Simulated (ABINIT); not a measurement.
# SnSe2 (P-3m1): bands and cutoff in G0W0 with ABINIT

Aim: raise bands and screening cutoff together for SnSe2 (P-3m1) and follow gap and time.

Method: LDA and many-body steps on it, plane waves, in ABINIT 10.8.3.

### 1. The structure

Symmetry: P-3m1, No. 164, trigonal system. Conventional cell: a = 3.811 Å, b = 3.811 Å, c = 6.136 Å, α = 90.00°, β = 90.00°, γ = 120.00°. Nearest to Sn lie 6 Se at 2.68 Å. Nearest to Se lie 3 Sn at 2.68 Å. Farther neighbours and most contacts between anions are not listed.

The cell and positions come from the Crystallography Open Database and are kept as given unless a step says otherwise.

### 2. Empty states on the mesh, 3×3×2 mesh, 469 bands

This step: ABINIT 10.8.3; DFT, LDA, plane waves, norm-conserving pseudopotentials.

The sums over transitions need many empty states on a uniform mesh; this step solves for them.

The input, run.abi:

```
acell 3*1.0 Angstrom
rprim 
  3.810999999987 0.000000000003 0.000000000000
  -1.905499999996 3.300422813810 0.000000000000
  0.000000000000 0.000000000000 6.136000000000
ntypat 2
znucl 50 34
natom 3
typat 1 2 2
xred 
  0.000000000000 0.000000000000 0.000000000000
  0.333333333333 0.666666666667 0.249000000000
  0.666666666667 0.333333333333 0.751000000000
pp_dirpath "pseudos"
pseudos "Sn.upf, Se.upf"
ecut 48
ngkpt 3 3 2
nshiftk 1
shiftk 0 0 0
kptopt 1
chksymbreak 0
iscf -2
irdden 1
istwfk *1
nband 469
nbdbuf 42
tolwfr 1e-09
nstep 60
prtvol 0
indata_prefix "in"
outdata_prefix "out"
tmpdata_prefix "tmp"
```

Launch:

```sh
> OMP_NUM_THREADS=1 mpirun -n 6 abinit run.abi > log
```

Numbers of over 12 decimals in the logs are rounded to 6 here.

Output:

```text
.Version 10.8.3 of ABINIT. v10.8.2 released Aug 2026.

 Symmetries : space group P-3 m 1 (#164); Bravais hP (primitive hexag.)
[... echo of the input left out ...]
== DATASET  1 ==================================================================
-   mpi_nproc: 6, omp_nthreads: 1 (-1 if OMP is not activated)

--- !DatasetInfo
iteration_state: {dtset: 1, }
dimensions: {natom: 3, nkpt: 6, mband: 469, nsppol: 1, nspinor: 1, nspden: 1, mpw: 8305, }
cutoff_energies: {ecut:  48.0, pawecutdg:  -1.0, }
[...]
6.44561    6.44871    6.46106    6.46106    6.49536    6.49568    6.49670    6.49671
   6.52278    6.52296    6.54984    6.55106    6.55531    6.56684    6.56782    6.57834
   6.58276    6.58958    6.59365    6.59969    6.62229
 prteigrs : prtvol=0 or 1, do not print more k-points.

== END DATASET(S) ==============================================================
================================================================================

 -outvars: echo values of variables after computation  --------
            nband         469
             nkpt           6
          spgroup         164
 [... the other variables as echoed above ...]

 Calculation completed.
```

Elapsed: 4.5 min, on 6 MPI ranks of Arm Neoverse V2, shared host; peak memory 1.1 GiB.

Numbers from this step:

```yaml
gap: 0.8757 eV
k_of_the_valence_top: 0, 0, 0
k_of_the_conduction_bottom: 0, 0, 0
least_direct_gap: 0.8757 eV
k_points_computed: 6
lowest_point_of_the_top_converged_band_above_the_valence_top: 161.3167 eV
```

On this mesh the gap is 0.876 eV.

The density comes from a self-consistent run that is not shown.

### 3. Screening, 3×3×2 mesh, 112 bands, screening to 93.3 eV

The RPA dielectric matrix is built and inverted for each q.

This step: RPA screening on LDA, plane waves, norm-conserving pseudopotentials.

run.abi, as its differences from that of step 2:

```diff
@@ -21,10 +21,11 @@
 chksymbreak 0
-iscf -2
-irdden 1
 istwfk *1
-nband 469
-nbdbuf 42
-tolwfr 1e-09
-nstep 60
-prtvol 0
+occopt 1
+irdwfk 1
+optdriver 3
+nband 112
+ecuteps 3.43
+inclvkb 2
+awtr 1
+symchi 1
 indata_prefix "in"
```

Launch:

```sh
> OMP_NUM_THREADS=1 mpirun -n 8 abinit run.abi > log
```

Output:

```text
.Version 10.8.3 of ABINIT. v10.8.2 released Aug 2026.

 Symmetries : space group P-3 m 1 (#164); Bravais hP (primitive hexag.)
[... echo of the input left out ...]
== DATASET  1 ==================================================================
-   mpi_nproc: 8, omp_nthreads: 1 (-1 if OMP is not activated)

--- !DatasetInfo
iteration_state: {dtset: 1, }
dimensions: {natom: 3, nkpt: 6, mband: 112, nsppol: 1, nspinor: 1, nspden: 1, mpw: 8305, }
cutoff_energies: {ecut:  48.0, pawecutdg:  -1.0, }
electrons: {nelect:   7.00000000E+01, charge:   0.00000000E+00, occopt:   1.00000000E+00, tsmear:   1.00000000E-02, }

 SCREENING: Calculation of the susceptibility and dielectric matrices

 Based on a program developped by R.W. Godby, V. Olevano, G. Onida, and L. Reining.
 Incorporated in ABINIT by V. Olevano, G.-M. Rignanese, and M. Torrent.
.Using double precision arithmetic ; gwpc =  8

[... cell and pseudopotentials left out ...]
--------------------------------------------------------------------------------

 ==== K-mesh for the wavefunctions ====
 Number of points in the irreducible wedge :     6
[... list of points left out ...]
 Together with 12 symmetry operations and time-reversal symmetry
 yields    18 points in the full Brillouin Zone.

 ==== Q-mesh for the screening function ====
 Number of points in the irreducible wedge :     6
[... list of points left out ...]
 Together with 12 symmetry operations and time-reversal symmetry
 yields    18 points in the full Brillouin Zone.

 setmesh: FFT mesh size selected  =    25x   25x   45
          total number of points  =        28125

 vcoul_init : cutoff-mode = AUXILIARY_FUNCTION
 q-points for optical limit:   1
     1)      0.000010    0.000020    0.000030

- screening: taking advantage of time-reversal symmetry
- Maximum band index for partially occupied states nbvw = 35
- Remaining bands to be divided among processors   nbcw = 77
- Number of bands treated by each node ~9

 Number of electrons calculated from density =   70.0000; Expected =   70.0000
 average of density, n =  0.134403
 r_s =    1.2111
 omega_plasma =   35.3638 [eV]

 calculating chi0 at frequencies [eV] :
  1    0.000000E+00    0.000000E+00
  2    0.000000E+00    3.536384E+01

--------------------------------------------------------------------------------
  q-point number  1        q = ( 0.000000, 0.000000, 0.000000) [r.l.u.]
--------------------------------------------------------------------------------
[... chi0 elements left out ...]
 For q-point:  0.000010 0.000020 0.000030
  dielectric constant =  25.7290
  dielectric constant without local fields =  29.2035

  Average fulfillment of the sum rule on Im[epsilon] for q-point    1 :     32.77  [%]
[... wings left out ...]
  q-point number  2        q = ( 0.333333, 0.000000, 0.000000) [r.l.u.]
--------------------------------------------------------------------------------
[... chi0 elements left out ...]
  Average fulfillment of the sum rule on Im[epsilon] for q-point    2 :     35.57  [%]

 [... 4 further q-points ...]
```

Wall time 19 s (8 MPI ranks); peak memory 2 GiB.

Numbers from this step:

* ε∞ with local fields, on this mesh, along the program's q direction: 25.73
* the same without local fields: 29.20
* plasma frequency: 35.36 eV
* plane waves in the screening matrix: 147

Local fields lower ε∞ by 12 %. On a Γ-centred mesh this coarse the value itself is usually too large, while a short band sum pulls it down.

### 4. 112 bands, 93.3 eV

The self-energy is evaluated for the states that the input lists, and the levels follow from it, in one-shot runs by the linearised quasiparticle equation.

This step: G0W0 on LDA, plane waves, norm-conserving pseudopotentials.

run.abi, as its differences from that of step 3:

```diff
@@ -24,8 +24,17 @@
 irdwfk 1
-optdriver 3
+optdriver 4
 nband 112
+gwcalctyp 0
+ecutsigx 48
+symsigma 1
+nkptgw 2
+kptgw 
+  0.0000000000 0.0000000000 0.0000000000
+  0.0000000000 0.0000000000 0.5000000000
+bdgw 
+  33 37
+  34 37
 ecuteps 3.43
-inclvkb 2
-awtr 1
-symchi 1
+irdscr 1
+ppmodel 1
 indata_prefix "in"
```

Output:

```text
.Version 10.8.3 of ABINIT. v10.8.2 released Aug 2026.

 Symmetries : space group P-3 m 1 (#164); Bravais hP (primitive hexag.)
[... echo of the input left out ...]
== DATASET  1 ==================================================================
-   mpi_nproc: 8, omp_nthreads: 1 (-1 if OMP is not activated)

--- !DatasetInfo
iteration_state: {dtset: 1, }
dimensions: {natom: 3, nkpt: 6, mband: 112, nsppol: 1, nspinor: 1, nspden: 1, mpw: 8305, }
cutoff_energies: {ecut:  48.0, pawecutdg:  -1.0, }
electrons: {nelect:   7.00000000E+01, charge:   0.00000000E+00, occopt:   1.00000000E+00, tsmear:   1.00000000E-02, }

 SIGMA: Calculation of the GW corrections

 Based on a program developped by R.W. Godby, V. Olevano, G. Onida, and L. Reining.
 Incorporated in ABINIT by V. Olevano, G.-M. Rignanese, and M. Torrent.
.Using double precision arithmetic ; gwpc =  8

[... cell and pseudopotentials left out ...]
--------------------------------------------------------------------------------

 ==== K-mesh for the wavefunctions ====
 Number of points in the irreducible wedge :     6
[... list of points left out ...]
 Together with 12 symmetry operations and time-reversal symmetry
 yields    18 points in the full Brillouin Zone.

 ==== Q-mesh for screening function ====
 Number of points in the irreducible wedge :     6
[... list of points left out ...]
 Together with 12 symmetry operations and time-reversal symmetry
 yields    18 points in the full Brillouin Zone.

 vcoul_init : cutoff-mode = AUXILIARY_FUNCTION
 q-points for optical limit:   1
     1)      0.000010    0.000020    0.000030
 setmesh: FFT mesh size selected  =    40x   40x   75
          total number of points  =       120000

 Number of electrons calculated from density =   70.0000; Expected =   70.0000
 average of density, n =  0.134403
 r_s =    1.2111
 omega_plasma =   35.3638 [eV]

 === KS Band Gaps ===
  >>>> For spin  1
   Minimum direct gap =   0.8757 [eV], located at k-point      :   0.0000  0.0000  0.0000
   Fundamental gap    =   0.8757 [eV], Top of valence bands at :   0.0000  0.0000  0.0000
                                       Bottom of conduction at :   0.0000  0.0000  0.0000
 SIGMA fundamental parameters:
 PLASMON POLE MODEL  1
 number of plane-waves for SigmaX                 8305
 number of plane-waves for SigmaC and W            147
 number of plane-waves for wavefunctions          8305
 number of bands                                   112
 number of independent spin polarizations            1
 number of spinorial components                      1
 number of k-points in IBZ                           6
 number of q-points in IBZ                           6
 number of symmetry operations                      12
 number of k-points in BZ                           18
 number of q-points in BZ                           18
 number of frequencies for dSigma/dE                 9
 frequency step for dSigma/dE [eV]                0.25
 number of omega for Sigma on real axis              0
 max omega for Sigma on real axis  [eV]           0.00
 zcut for avoiding poles [eV]                     0.10

 EPSILON^-1 parameters (SCR file):
 dimension of the eps^-1 matrix on file            147
 dimension of the eps^-1 matrix used               147
 number of plane-waves for wavefunctions          8305
 number of bands                                   112
 number of q-points in IBZ                           6
 number of frequencies                               2
 number of real frequencies                          1
 number of imag frequencies                          1

 matrix elements of self-energy operator (all in [eV])

 Perturbative Calculation

--- !SelfEnergy_ee
iteration_state: {dtset: 1, }
kpoint     : [   0.000,    0.000,    0.000, ]
spin       : 1
KS_gap     :    0.876
QP_gap     :    1.521
Delta_QP_KS:    0.646
data: !SigmaeeData |
     Band     E0 <VxcDFT>   SigX SigC(E0)      Z dSigC/dE  Sig(E)    E-E0       E
       33   4.911 -15.017 -16.824   2.193   0.787  -0.270 -14.713   0.304   5.214
       34   4.911 -15.017 -16.824   2.193   0.787  -0.270 -14.713   0.304   5.214
       35   5.285 -15.102 -16.723   2.075   0.790  -0.266 -14.744   0.359   5.643
       36   6.161 -14.414 -10.110  -3.059   0.807  -0.239 -13.410   1.004   7.165
       37   8.096 -12.037  -7.116  -3.984   0.811  -0.233 -11.276   0.761   8.856

--- !SelfEnergy_ee
iteration_state: {dtset: 1, }
kpoint     : [   0.000,    0.000,    0.500, ]
spin       : 1
KS_gap     :    2.538
QP_gap     :    3.329
Delta_QP_KS:    0.792
data: !SigmaeeData |
     Band     E0 <VxcDFT>   SigX SigC(E0)      Z dSigC/dE  Sig(E)    E-E0       E
       34   5.067 -15.174 -16.929   2.161   0.788  -0.269 -14.854   0.320   5.387
       35   5.067 -15.174 -16.929   2.161   0.788  -0.269 -14.854   0.320   5.387
       36   7.605 -15.178 -10.540  -3.248   0.800  -0.250 -14.066   1.112   8.717
       37   8.046 -12.336  -7.409  -3.964   0.813  -0.231 -11.554   0.782   8.828

== END DATASET(S) ==============================================================
================================================================================

 -outvars: echo values of variables after computation  --------
           etotal      0.0000000000E+00
            nband         112
             nkpt           6
          spgroup         164
 [... the other variables as echoed above ...]

 Calculation completed.
```

Run time: 4.3 s. Hardware: 8 MPI ranks; peak memory 1.5 GiB.

Numbers from this step:

| Quantity | Value |
| --- | --- |
| G0W0 gap on the points computed | 1.522 eV |
| starting gap on the mesh | 0.8757 eV |
| k of the valence top | 0, 0, 0 |
| k of the conduction bottom | 0, 0, 0 |
| Z at the valence top | 0.79 |
| Z at the conduction bottom | 0.807 |
| least direct G0W0 gap on the computed points | 1.522 eV |

The gap on the mesh goes from 0.88 eV to 1.52 eV, a correction of +0.65 eV.

### 5. Screening, 3×3×2 mesh, 153 bands, screening to 123.5 eV

This step: RPA screening on LDA, plane waves, norm-conserving pseudopotentials.

run.abi, as its differences from that of step 4:

```diff
@@ -24,17 +24,8 @@
 irdwfk 1
-optdriver 4
-nband 112
-gwcalctyp 0
-ecutsigx 48
-symsigma 1
-nkptgw 2
-kptgw 
-  0.0000000000 0.0000000000 0.0000000000
-  0.0000000000 0.0000000000 0.5000000000
-bdgw 
-  33 37
-  34 37
-ecuteps 3.43
-irdscr 1
-ppmodel 1
+optdriver 3
+nband 153
+ecuteps 4.54
+inclvkb 2
+awtr 1
+symchi 1
 indata_prefix "in"
```

Output:

```text
.Version 10.8.3 of ABINIT. v10.8.2 released Aug 2026.

 Symmetries : space group P-3 m 1 (#164); Bravais hP (primitive hexag.)
[... echo of the input left out ...]
== DATASET  1 ==================================================================
-   mpi_nproc: 8, omp_nthreads: 1 (-1 if OMP is not activated)

--- !DatasetInfo
iteration_state: {dtset: 1, }
dimensions: {natom: 3, nkpt: 6, mband: 153, nsppol: 1, nspinor: 1, nspden: 1, mpw: 8305, }
cutoff_energies: {ecut:  48.0, pawecutdg:  -1.0, }
electrons: {nelect:   7.00000000E+01, charge:   0.00000000E+00, occopt:   1.00000000E+00, tsmear:   1.00000000E-02, }

 SCREENING: Calculation of the susceptibility and dielectric matrices

 Based on a program developped by R.W. Godby, V. Olevano, G. Onida, and L. Reining.
 Incorporated in ABINIT by V. Olevano, G.-M. Rignanese, and M. Torrent.
.Using double precision arithmetic ; gwpc =  8

[... cell and pseudopotentials left out ...]
--------------------------------------------------------------------------------

 ==== K-mesh for the wavefunctions ====
 Number of points in the irreducible wedge :     6
[... list of points left out ...]
 Together with 12 symmetry operations and time-reversal symmetry
 yields    18 points in the full Brillouin Zone.

 ==== Q-mesh for the screening function ====
 Number of points in the irreducible wedge :     6
[... list of points left out ...]
 Together with 12 symmetry operations and time-reversal symmetry
 yields    18 points in the full Brillouin Zone.

 setmesh: FFT mesh size selected  =    25x   25x   48
          total number of points  =        30000

 vcoul_init : cutoff-mode = AUXILIARY_FUNCTION
 q-points for optical limit:   1
     1)      0.000010    0.000020    0.000030

- screening: taking advantage of time-reversal symmetry
- Maximum band index for partially occupied states nbvw = 35
- Remaining bands to be divided among processors   nbcw = 118
- Number of bands treated by each node ~14

 Number of electrons calculated from density =   70.0000; Expected =   70.0000
 average of density, n =  0.134403
 r_s =    1.2111
 omega_plasma =   35.3638 [eV]

 calculating chi0 at frequencies [eV] :
  1    0.000000E+00    0.000000E+00
  2    0.000000E+00    3.536384E+01

--------------------------------------------------------------------------------
  q-point number  1        q = ( 0.000000, 0.000000, 0.000000) [r.l.u.]
--------------------------------------------------------------------------------
[... chi0 elements left out ...]
 For q-point:  0.000010 0.000020 0.000030
  dielectric constant =  25.7512
  dielectric constant without local fields =  29.2157

  Average fulfillment of the sum rule on Im[epsilon] for q-point    1 :     40.45  [%]
[... wings left out ...]
  q-point number  2        q = ( 0.333333, 0.000000, 0.000000) [r.l.u.]
--------------------------------------------------------------------------------
[... chi0 elements left out ...]
  Average fulfillment of the sum rule on Im[epsilon] for q-point    2 :     43.30  [%]

 [... 4 further q-points ...]
```

The job ended after 30 s (8 MPI ranks; peak memory 2.2 GiB).

Numbers from this step:

```yaml
eps_infinity_with_local_fields_on_this_mesh_along_the_program_s_q_direction: 25.75
the_same_without_local_fields: 29.22
plasma_frequency: 35.36 eV
plane_waves_in_the_screening_matrix: 245
```

(Part 1 of 2 ends here.)

[Paths, hosts, dates, memory and timing lines, banners, echoed tables and standing remarks are left out of the program output.]

[Logs are printed without paths, hosts, clocks, repeated set-up lines and the standing remarks that a program may print on its own settings, such as how far it seeks lower states.]

[Runs of the session that timed out or met a known fault of the program may be left out.]

[Hosts, paths, dates, database ids (printed as entryN), source tags and the programs' standing remarks are cut or masked in the printed files.]

[G0W0 gaps are taken among the corrected bands and points alone; a level outside them can change the order at an edge.]

[Where the unnamed code stands beside ABINIT at settings called matched, ABINIT's density can come from a denser mesh and the files from another edition; pairs whose starting gaps differed by over 0.03 eV were left out, so agreement reads better than it is.]
